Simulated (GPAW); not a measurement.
Planning a run of GPAW 26.7.0 on Te2Mo (P6_3/mmc). The input:

```python
import json
import numpy as np
from gpaw.mpi import world
from gpaw import GPAW

calc = GPAW('gs.gpw').fixed_density(kpts={'size': (6, 6, 2), 'gamma': True},
    nbands=189,
    convergence={'bands': 162},
    txt='nscf.txt')
calc.write('full.gpw', mode='all')
res = {}
kpts = calc.get_ibz_k_points()
res['kpts'] = kpts
res['eigenvalues'] = [calc.get_eigenvalues(kpt=k) for k in range(len(kpts))]
res['n_electrons'] = calc.get_number_of_electrons()

if world.rank == 0:
    with open('result.json', 'w') as f:
        json.dump(res, f, default=lambda x: x.tolist())
```

```sh
mpirun -n 8 gpaw python run.py
```

The stored states that it reads are on a 6×6×2 mesh. The structure is hexagonal, space group P6_3/mmc (No. 194). The conventional cell has a = 3.518 Å, b = 3.518 Å, c = 13.974 Å, α = 90.00°, β = 90.00°, γ = 120.00°. Nearest to Te lie 3 Mo at 2.72 Å. Nearest to Mo lie 6 Te at 2.72 Å. Farther neighbours and most contacts between anions are not listed.

Question: How long will it take on 8 MPI ranks of Arm Neoverse V1, shared host, and how much memory?

It took 59 s; on shared hardware allow 29 s to 2 min. Peak host memory was 1.9 GiB.

[Paths, hosts, dates, memory and timing lines, banners, echoed tables and standing remarks are left out of the program output.]

[Logs are printed without paths, hosts, clocks, repeated set-up lines and the standing remarks that a program may print on its own settings, such as how far it seeks lower states.]

[Runs of the session that timed out or met a known fault of the program may be left out.]

[Hosts, paths, dates, database ids (printed as entryN), source tags and the programs' standing remarks are cut or masked in the printed files.]
